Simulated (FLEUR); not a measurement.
## Collinear magnetic orders of NiPt with FLEUR

Does NiPt prefer parallel or opposed moments?

Program: FLEUR MaX-R8.1. Level of theory: PBE; all-electron FLAPW, Dirac cores, scalar-relativistic bands. Results are calculated unless marked as measured.

### Step 1. The structure

The structure is tetragonal, space group P4/mmm (No. 123). Conventional cell: a = 2.710 Å, b = 2.710 Å, c = 3.578 Å, α = 90.00°, β = 90.00°, γ = 90.00°. Nearest to Ni lie 8 Pt at 2.62 Å and 4 Ni at 2.71 Å. Nearest to Pt lie 8 Ni at 2.62 Å and 4 Pt at 2.71 Å. Farther neighbours are not listed.

Structure file:

```cif
data_structure
_symmetry_space_group_name_H-M 'P 1'
_symmetry_Int_Tables_number 1
_cell_length_a 2.7099
_cell_length_b 2.7099
_cell_length_c 3.5783
_cell_angle_alpha 90.000
_cell_angle_beta 90.000
_cell_angle_gamma 90.000
_cell_volume 26.28
loop_
_atom_site_label
_atom_site_type_symbol
_atom_site_fract_x
_atom_site_fract_y
_atom_site_fract_z
_atom_site_occupancy
Ni1 Ni 0.50000 0.50000 0.50000 1
Pt2 Pt 0.00000 0.00000 0.00000 1
```

The cell comes from a database of computed structures and need not be the stable phase.

### Step 2. Run 1 (ferro +)

The parallel start comes first: it shows whether parallel moments hold.

inpgen writes inp.xml from crystal.txt; cutoffs, mixing, functional, smearing and local orbitals are then set in the file. The k list default-1 (kpts.xml, not shown) is a Γ-centred 10×10×10 mesh; where the ranks do not divide the number of points, some are split in two of half the weight.

Contents of inp.xml:

```
<?xml version="1.0" encoding="UTF-8" standalone="no"?>
<fleurInput fleurInputVersion="0.39">
   <comment>
      NiPt
   </comment>
   <calculationSetup>
      <cutoffs Kmax="3.6" Gmax="10.8" GmaxXC="10.8" numbands="0"/>
      <scfLoop itmax="90" minDistance="0.00002" maxIterBroyd="15" imix="Anderson" alpha="0.05" precondParam="0.0" spinf="2.0" sdNocoIR="T"/>
      <coreElectrons ctail="T" frcor="F" kcrel="0" coretail_lmax="0"/>
      <xcFunctional name="pbe" relativisticCorrections="F"/>
      <magnetism jspins="2"/>
      <soc l_soc="F" theta="0.0" phi="0.0" spav="F"/>
      <expertModes spex="0" secvar="F"/>
      <geometryOptimization l_f="F" forcealpha="1.0" forcemix="BFGS" epsdisp="0.00001" epsforce="0.00001"/>
      <ldaU l_linMix="F" mixParam="0.05" spinf="1.0"/>
   </calculationSetup>
   <cell>
      <bzIntegration valenceElectrons="34.0" mode="hist" fermiSmearingEnergy="0.00110248">
         <kPointListSelection listName="default-1"/>
         <xi:include xmlns:xi="http://www.w3.org/2001/XInclude" href="kpts.xml"> </xi:include>
      </bzIntegration>
      <xi:include xmlns:xi="http://www.w3.org/2001/XInclude" href="sym.xml"> </xi:include>
      <bulkLattice scale="1.0">
         <bravaisMatrix>
            <row-1>    5.1210440250039140     0.0000000000000000     0.0000000000000000</row-1>
            <row-2>    0.0000000000000000     5.1210440250039140     0.0000000000000000</row-2>
            <row-3>    0.0000000000000000     0.0000000000000000     6.7620447861786719</row-3>
         </bravaisMatrix>
      </bulkLattice>
   </cell>
   <atomSpecies>
      <species name="Nickel (Ni1.000" element="Ni" atomicNumber="28">
         <mtSphere radius="2.42" gridPoints="801" logIncrement="0.015"/>
         <atomicCutoffs lmax="10" lnonsphr="8"/>
         <electronConfig flipSpins="F">
            <coreConfig>(1s1/2) (2s1/2) (2p1/2) (2p3/2)</coreConfig>
            <valenceConfig>(3s1/2) (3p1/2) (3p3/2) (4s1/2) (3d3/2) (3d5/2)</valenceConfig>
            <stateOccupation state="(3d3/2)" spinUp="1.6" spinDown="1.6"/>
            <stateOccupation state="(3d5/2)" spinUp="2.9" spinDown="1.9"/>
         </electronConfig>
         <energyParameters s="4" p="4" d="3" f="4"/>
         <lo type="SCLO" l="0" n="3" eDeriv="0"/>
         <lo type="SCLO" l="1" n="3" eDeriv="0"/>
      </species>
      <species name="Platinum (Pt)" element="Pt" atomicNumber="78">
         <mtSphere radius="2.42" gridPoints="801" logIncrement="0.017"/>
         <atomicCutoffs lmax="10" lnonsphr="8"/>
         <electronConfig flipSpins="F">
            <coreConfig>(1s1/2) (2s1/2) (2p1/2) (2p3/2) (3s1/2) (3p1/2) (3p3/2) (4s1/2) (3d3/2) (3d5/2) (4p1/2) (4p3/2) (5s1/2) (4d3/2) (4d5/2) (4f5/2) (4f7/2)</coreConfig>
            <valenceConfig>(5p1/2) (5p3/2) (6s1/2) (5d3/2) (5d5/2)</valenceConfig>
            <stateOccupation state="(6s1/2)" spinUp="0.500000" spinDown="0.500000"/>
            <stateOccupation state="(5d3/2)" spinUp="1.800000" spinDown="1.800000"/>
            <stateOccupation state="(5d5/2)" spinUp="2.700000" spinDown="2.700000"/>
         </electronConfig>
         <energyParameters s="6" p="6" d="5" f="5"/>
         <lo type="SCLO" l="1" n="5" eDeriv="0"/>
      </species>
   </atomSpecies>
   <atomGroups>
      <atomGroup species="Nickel (Ni1.000">
         <relPos label="                   1">1.000/2.000 1.000/2.000 1.000/2.000</relPos>
         <force calculate="T" relaxXYZ="TTT"/>
      </atomGroup>
      <atomGroup species="Platinum (Pt)">
         <relPos label="                   2">.0000000000 .0000000000 .0000000000</relPos>
         <force calculate="T" relaxXYZ="TTT"/>
      </atomGroup>
   </atomGroups>
   <output dos="F" band="F" slice="F">
      <bandDOS minEnergy="-.5*Htr" maxEnergy="0.5*Htr" sigma="0.015" storeEVData="T"/>
      <plotting iplot="0" polar="F">
         <plot TwoD="T" vec1="  1.0  0.0  0.0" vec2="  0.0  1.0  0.0" vec3="  0.0  0.0  1.0" zero="  0.0  0.0  0.0" file="plot"/>
      </plotting>
      <moessbauerParams electricFieldGradient="F" isomerShift="F" coreHyperfine="F" valenceHyperfine="F"/>
   </output>
</fleurInput>
```

Contents of crystal.txt:

```
NiPt
&input film=F cartesian=F /
2.70993979410  0.00000000000  0.00000000000
0.00000000000  2.70993979410  0.00000000000
0.00000000000  0.00000000000  3.57832000000
1.8897261246
1.0 1.0 1.0

2
28 0.50000000000  0.50000000000  0.50000000000 : 1.000
78 0.00000000000  0.00000000000  0.00000000000

&kpt div1=10 div2=10 div3=10 gamma=T /
```

Run with:

```console
$ OMP_NUM_THREADS=1 inpgen -f crystal.txt > inpgen.log  # inp.xml is then edited as shown
$ OMP_NUM_THREADS=1 mpirun -n 4 fleur_MPI > fleur.log
```

What it wrote:

```text
Welcome to FLEUR        (www.flapw.de)
      MaX-Release 8.1          (www.max-centre.eu)

 ========== k-point set info ==========
 Selected k-point list: default-1
 k-point list type: mesh
 0 x 0 x 0
 Number of k points: 128

 ------------Calculation Setup---------------------------
 Number of MPI-tasks      :            4
 Number of PE/node        :            4
 Number of OMP-threads    :            1
 k-points in parallel     :            4
 pe's per k-point         :            1
 No of k-point loops      :           32
 Eigenvalue solver        :       lapack
 Number of basis functions:          160
 Approximate size of matrices (H+S) per k-point:         0.000 GB
 --------------------------------------------------------
 Iteration:     1   Distance:      43.17733176 me/bohr^3
 Iteration:     2   Distance:      25.36468258 me/bohr^3
 Iteration:     3   Distance:      16.01411841 me/bohr^3
 Iteration:     4   Distance:      15.98393957 me/bohr^3
 Iteration:     5   Distance:      11.51178001 me/bohr^3
 Iteration:     6   Distance:       6.49738248 me/bohr^3
 Iteration:     7   Distance:       3.35261433 me/bohr^3
 Iteration:     8   Distance:       2.17426665 me/bohr^3
 Iteration:     9   Distance:       0.73106097 me/bohr^3
 Iteration:    10   Distance:       0.74293421 me/bohr^3
 Iteration:    11   Distance:       0.68502416 me/bohr^3
 Iteration:    12   Distance:       0.52513626 me/bohr^3
 Iteration:    13   Distance:       0.25797983 me/bohr^3
 Iteration:    14   Distance:       0.19784660 me/bohr^3
 Iteration:    15   Distance:       0.07855506 me/bohr^3
 Iteration:    16   Distance:       0.06526856 me/bohr^3
 Iteration:    17   Distance:       0.05117762 me/bohr^3
 Iteration:    18   Distance:       0.01713931 me/bohr^3
 Iteration:    19   Distance:       0.00668282 me/bohr^3
 Iteration:    20   Distance:       0.00524783 me/bohr^3
 Iteration:    21   Distance:       0.00238285 me/bohr^3
 Iteration:    22   Distance:       0.00086362 me/bohr^3
 Iteration:    23   Distance:       0.00066140 me/bohr^3
 Iteration:    24   Distance:       0.00053213 me/bohr^3
 Iteration:    25   Distance:       0.00011550 me/bohr^3
 Iteration:    26   Distance:       0.00011004 me/bohr^3
 Iteration:    27   Distance:       0.00004623 me/bohr^3
 Iteration:    28   Distance:       0.00001197 me/bohr^3

 ********************************************************************
 Run finished successfully
 Stop message:
   all done
 ********************************************************************

--- out.xml (last complete iteration) ---
<iteration numberForCurrentRun="   28" overallNumber="   28">
         [... left out ...]
         <bandgap value="0.0002447471" units="eV"/>
         <sumValenceSingleParticleEnergies value="-20.9552516361" units="Htr"/>
         <FermiEnergy value="0.4232304522" units="Htr"/>
         <valenceDensity>
            <mtCharges spin="1">
               <mtCharge atomType="1" total="9.0976737" s="1.2328848" p="3.2424788" d="4.5885830" f="0.0246670"/>
               <mtCharge atomType="2" total="7.3417597" s="0.2427092" p="3.1570045" d="3.9125028" f="0.0230726"/>
            </mtCharges>
            <mtCharges spin="2">
               <mtCharge atomType="1" total="8.3110443" s="1.2336905" p="3.2519667" d="3.7923202" f="0.0244972"/>
               <mtCharge atomType="2" total="6.9483900" s="0.2444044" p="3.1681831" d="3.5062000" f="0.0233965"/>
            </mtCharges>
            <spinDependentCharge spin="1" total="17.5737931" interstitial="1.1343596" mtSpheres="16.4394334"/>
            <spinDependentCharge spin="2" total="16.4262069" interstitial="1.1667726" mtSpheres="15.2594343"/>
            <totalCharge value="34.0000000000"/>
         </valenceDensity>
         [... left out ...]
         <allElectronCharges>
            <spinDependentCharge spin="1" total="53.5737931" interstitial="1.1351126" mtSpheres="52.4386805"/>
            <spinDependentCharge spin="2" total="52.4262069" interstitial="1.1675251" mtSpheres="51.2586818"/>
            <totalCharge value="105.9999999832"/>
         </allElectronCharges>
         <magneticMomentsInMTSpheres units="muBohr">
            <globalMagMoment atomType="1" vec="0.00000   0.00000   0.78663"/>
            <localMagMoment atomType="1" vec="0.00000   0.00000   0.78663"/>
            <globalMagMoment atomType="2" vec="0.00000   0.00000   0.39337"/>
            <localMagMoment atomType="2" vec="0.00000   0.00000   0.39337"/>
         </magneticMomentsInMTSpheres>
         <moessbauerParams unitsHFF="kG" unitsIS="e/bohr^3" unitsEFG="Htr/bohr^2">
         </moessbauerParams>
         <totalEnergy value="   -19967.5659701247" units="Htr">
            <sumOfEigenvalues value="   -12197.0456617899">
               <coreElectrons value="-12176.0904101537"/>
               <valenceElectrons value="-20.9552516361"/>
            </sumOfEigenvalues>
            <densityCoulombPotentialIntegral value="-34302.6824568110"/>
            <densityEffectivePotentialIntegral value="-34852.9459628585"/>
            <chargeDenXCDenIntegral value="-420.9375047745"/>
            <FockExchangeEnergyValence value="0.0000000000"/>
            <FockExchangeEnergyCore value="0.0000000000"/>
            <atomTypeDependentContributions atomType="1">
               <electronNucleiInteractionDifferentMTs value="1826.7570027334"/>
               <MadelungTerm value="-9.5844230686"/>
            </atomTypeDependentContributions>
            <atomTypeDependentContributions atomType="2">
               <electronNucleiInteractionDifferentMTs value="23172.3440612116"/>
               <MadelungTerm value="-42.5020509998"/>
            </atomTypeDependentContributions>
            <tkbTimesEntropy value="0.0003235506"/>
            <freeEnergy value="-19967.5662936753"/>
            <extrapolationTo0K value="-19967.5661319000"/>
         </totalEnergy>
         <densityConvergence units="me/bohr^3">
            <chargeDensity spin="1" distance="0.0000073293"/>
            <chargeDensity spin="2" distance="0.0000074332"/>
            <overallChargeDensity distance="0.0000086430"/>
            <spinDensity distance="0.0000119683"/>
         </densityConvergence>
      </iteration>
```

Run time: 28 s. Hardware: 4 MPI ranks of AMD EPYC 9R45, shared host; peak memory 0.28 GiB; 1.9 min of CPU time.

Read from the output:

```
free energy                                                       : -543345.1588 eV
program's band gap on this mesh (in a metal only a level spacing) : 2.45e-4 eV
magnetization                                                     : 1.148 μB
final state                                                       : ferromagnetic
largest moment                                                    : 0.7866 μB
```

After 28 cycles the largest moment stands at 0.787 μB.

### Step 3. Run 2 (antiferro q=(1/2,1/2,1/2) +-)

An opposed order shows whether neighbours prefer unlike signs.

The cell is doubled to 4 atoms to hold this order. The mesh is halved along the doubled vector, so that both cells sample the same points. The k list default-1 (kpts.xml, not shown) is a Γ-centred 5×10×10 mesh.

Changes to inp.xml since step 2:

```diff
@@ -17,3 +17,3 @@
    <cell>
-      <bzIntegration valenceElectrons="34.0" mode="hist" fermiSmearingEnergy="0.00110248">
+      <bzIntegration valenceElectrons="68.0" mode="hist" fermiSmearingEnergy="0.00110248">
          <kPointListSelection listName="default-1"/>
@@ -24,5 +24,5 @@
          <bravaisMatrix>
-            <row-1>    5.1210440250039140     0.0000000000000000     0.0000000000000000</row-1>
-            <row-2>    0.0000000000000000     5.1210440250039140     0.0000000000000000</row-2>
-            <row-3>    0.0000000000000000     0.0000000000000000     6.7620447861786719</row-3>
+            <row-1>   10.2420880500078280     0.0000000000000000     0.0000000000000000</row-1>
+            <row-2>    5.1210440250039140     5.1210440250039140     0.0000000000000000</row-2>
+            <row-3>    5.1210440250039140     0.0000000000000000     6.7620447861786719</row-3>
          </bravaisMatrix>
@@ -39,2 +39,15 @@
             <stateOccupation state="(3d5/2)" spinUp="2.9" spinDown="1.9"/>
+         </electronConfig>
+         <energyParameters s="4" p="4" d="3" f="4"/>
+         <lo type="SCLO" l="0" n="3" eDeriv="0"/>
+         <lo type="SCLO" l="1" n="3" eDeriv="0"/>
+      </species>
+      <species name="Nickel (Ni-1.000" element="Ni" atomicNumber="28">
+         <mtSphere radius="2.42" gridPoints="801" logIncrement="0.015"/>
+         <atomicCutoffs lmax="10" lnonsphr="8"/>
+         <electronConfig flipSpins="F">
+            <coreConfig>(1s1/2) (2s1/2) (2p1/2) (2p3/2)</coreConfig>
+            <valenceConfig>(3s1/2) (3p1/2) (3p3/2) (4s1/2) (3d3/2) (3d5/2)</valenceConfig>
+            <stateOccupation state="(3d3/2)" spinUp="1.6" spinDown="1.6"/>
+            <stateOccupation state="(3d5/2)" spinUp="1.9" spinDown="2.9"/>
          </electronConfig>
@@ -63,4 +76,9 @@
       </atomGroup>
+      <atomGroup species="Nickel (Ni-1.000">
+         <relPos label="                   2">.0000000000 1.000/2.000 1.000/2.000</relPos>
+         <force calculate="T" relaxXYZ="TTT"/>
+      </atomGroup>
       <atomGroup species="Platinum (Pt)">
-         <relPos label="                   2">.0000000000 .0000000000 .0000000000</relPos>
+         <relPos label="                   3">-1.000/4.000 .0000000000 .0000000000</relPos>
+         <relPos label="                   4">1.000/4.000 .0000000000 .0000000000</relPos>
          <force calculate="T" relaxXYZ="TTT"/>
```

Contents of crystal.txt:

```
NiPt
&input film=F cartesian=F /
5.41987958820  0.00000000000  0.00000000000
2.70993979410  2.70993979410  0.00000000000
2.70993979410  0.00000000000  3.57832000000
1.8897261246
1.0 1.0 1.0

4
28 0.75000000000  0.50000000000  0.50000000000 : 1.000
28 0.25000000000  0.50000000000  0.50000000000 : -1.000
78 0.00000000000  0.00000000000  0.00000000000
78 0.50000000000  0.00000000000  0.00000000000

&kpt div1=5 div2=10 div3=10 gamma=T /
```

What it wrote:

```text
[banner, memory and clock lines left out]
Welcome to FLEUR        (www.flapw.de)
      MaX-Release 8.1          (www.max-centre.eu)

 ========== k-point set info ==========
 Selected k-point list: default-1
 k-point list type: mesh
 5 x 10 x 10
 Number of k points: 108

 [... set-up left out ...]
 Iteration:     1   Distance:      43.23183293 me/bohr^3
 Iteration:     2   Distance:      25.59246907 me/bohr^3
 Iteration:     3   Distance:      16.71283845 me/bohr^3
 Iteration:     4   Distance:      25.24856624 me/bohr^3
 Iteration:     5   Distance:      14.00221484 me/bohr^3
 Iteration:     6   Distance:      14.55496552 me/bohr^3
 Iteration:     7   Distance:       2.85276707 me/bohr^3
 Iteration:     8   Distance:       2.82477436 me/bohr^3
[... lines left out ...]
[... 70 iterations left out ...]
[... lines left out ...]
 Iteration:    85   Distance:       0.00280147 me/bohr^3
 Iteration:    86   Distance:       0.00282350 me/bohr^3
 Iteration:    87   Distance:       0.00282775 me/bohr^3
 Iteration:    88   Distance:       0.00284849 me/bohr^3
 Iteration:    89   Distance:       0.00281688 me/bohr^3
 Iteration:    90   Distance:       0.00250882 me/bohr^3

 ********************************************************************
 Run finished successfully
 Stop message:
   all done
 ********************************************************************

--- out.xml (last complete iteration) ---
<iteration numberForCurrentRun="   90" overallNumber="   90">
         [... left out ...]
         <bandgap value="0.0000007155" units="eV"/>
         <sumValenceSingleParticleEnergies value="-41.8291710230" units="Htr"/>
         <FermiEnergy value="0.4224472358" units="Htr"/>
         [... left out ...]
         <magneticMomentsInMTSpheres units="muBohr">
            <globalMagMoment atomType="1" vec="0.00000   0.00000   0.10035"/>
            <globalMagMoment atomType="2" vec="0.00000   0.00000  -0.10268"/>
            <globalMagMoment atomType="3" vec="0.00000   0.00000  -0.00063"/>
         </magneticMomentsInMTSpheres>
         [... left out ...]
         <totalEnergy value="   -39935.1293364467" units="Htr">
            <sumOfEigenvalues value="   -24394.3890124675">
               <coreElectrons value="-24352.5598414444"/>
               <valenceElectrons value="-41.8291710230"/>
            </sumOfEigenvalues>
         [... left out ...]
            <freeEnergy value="-39935.1301464041"/>
            <extrapolationTo0K value="-39935.1297414254"/>
         </totalEnergy>
         <densityConvergence units="me/bohr^3">
            <chargeDensity spin="1" distance="0.0012664502"/>
            <chargeDensity spin="2" distance="0.0013725449"/>
            <overallChargeDensity distance="0.0008254643"/>
            <spinDensity distance="0.0025088164"/>
         </densityConvergence>
      </iteration>
```

The job ended after 4.4 min (4 MPI ranks; peak memory 0.42 GiB).

The run stopped without converging, so none of its numbers is a property of the system.

After 90 cycles the density distance stands at 0.0025 me/bohr³, above the threshold of 2e-05.

(Part 1 of 3 ends here.)

[Logs and program files are shortened in this print: banners, set-up blocks, solver, clock and traceback lines can be left out without a mark of their own.]

[Logs are printed without paths, hosts, clocks, repeated set-up lines and the standing remarks that a program may print on its own settings, such as how far it seeks lower states.]

[Hosts, paths, dates, database ids (printed as entryN), source tags and the programs' standing remarks are cut or masked in the printed files.]

[Where a cell is said to come from a database of computed structures, the database is the Materials Project.]
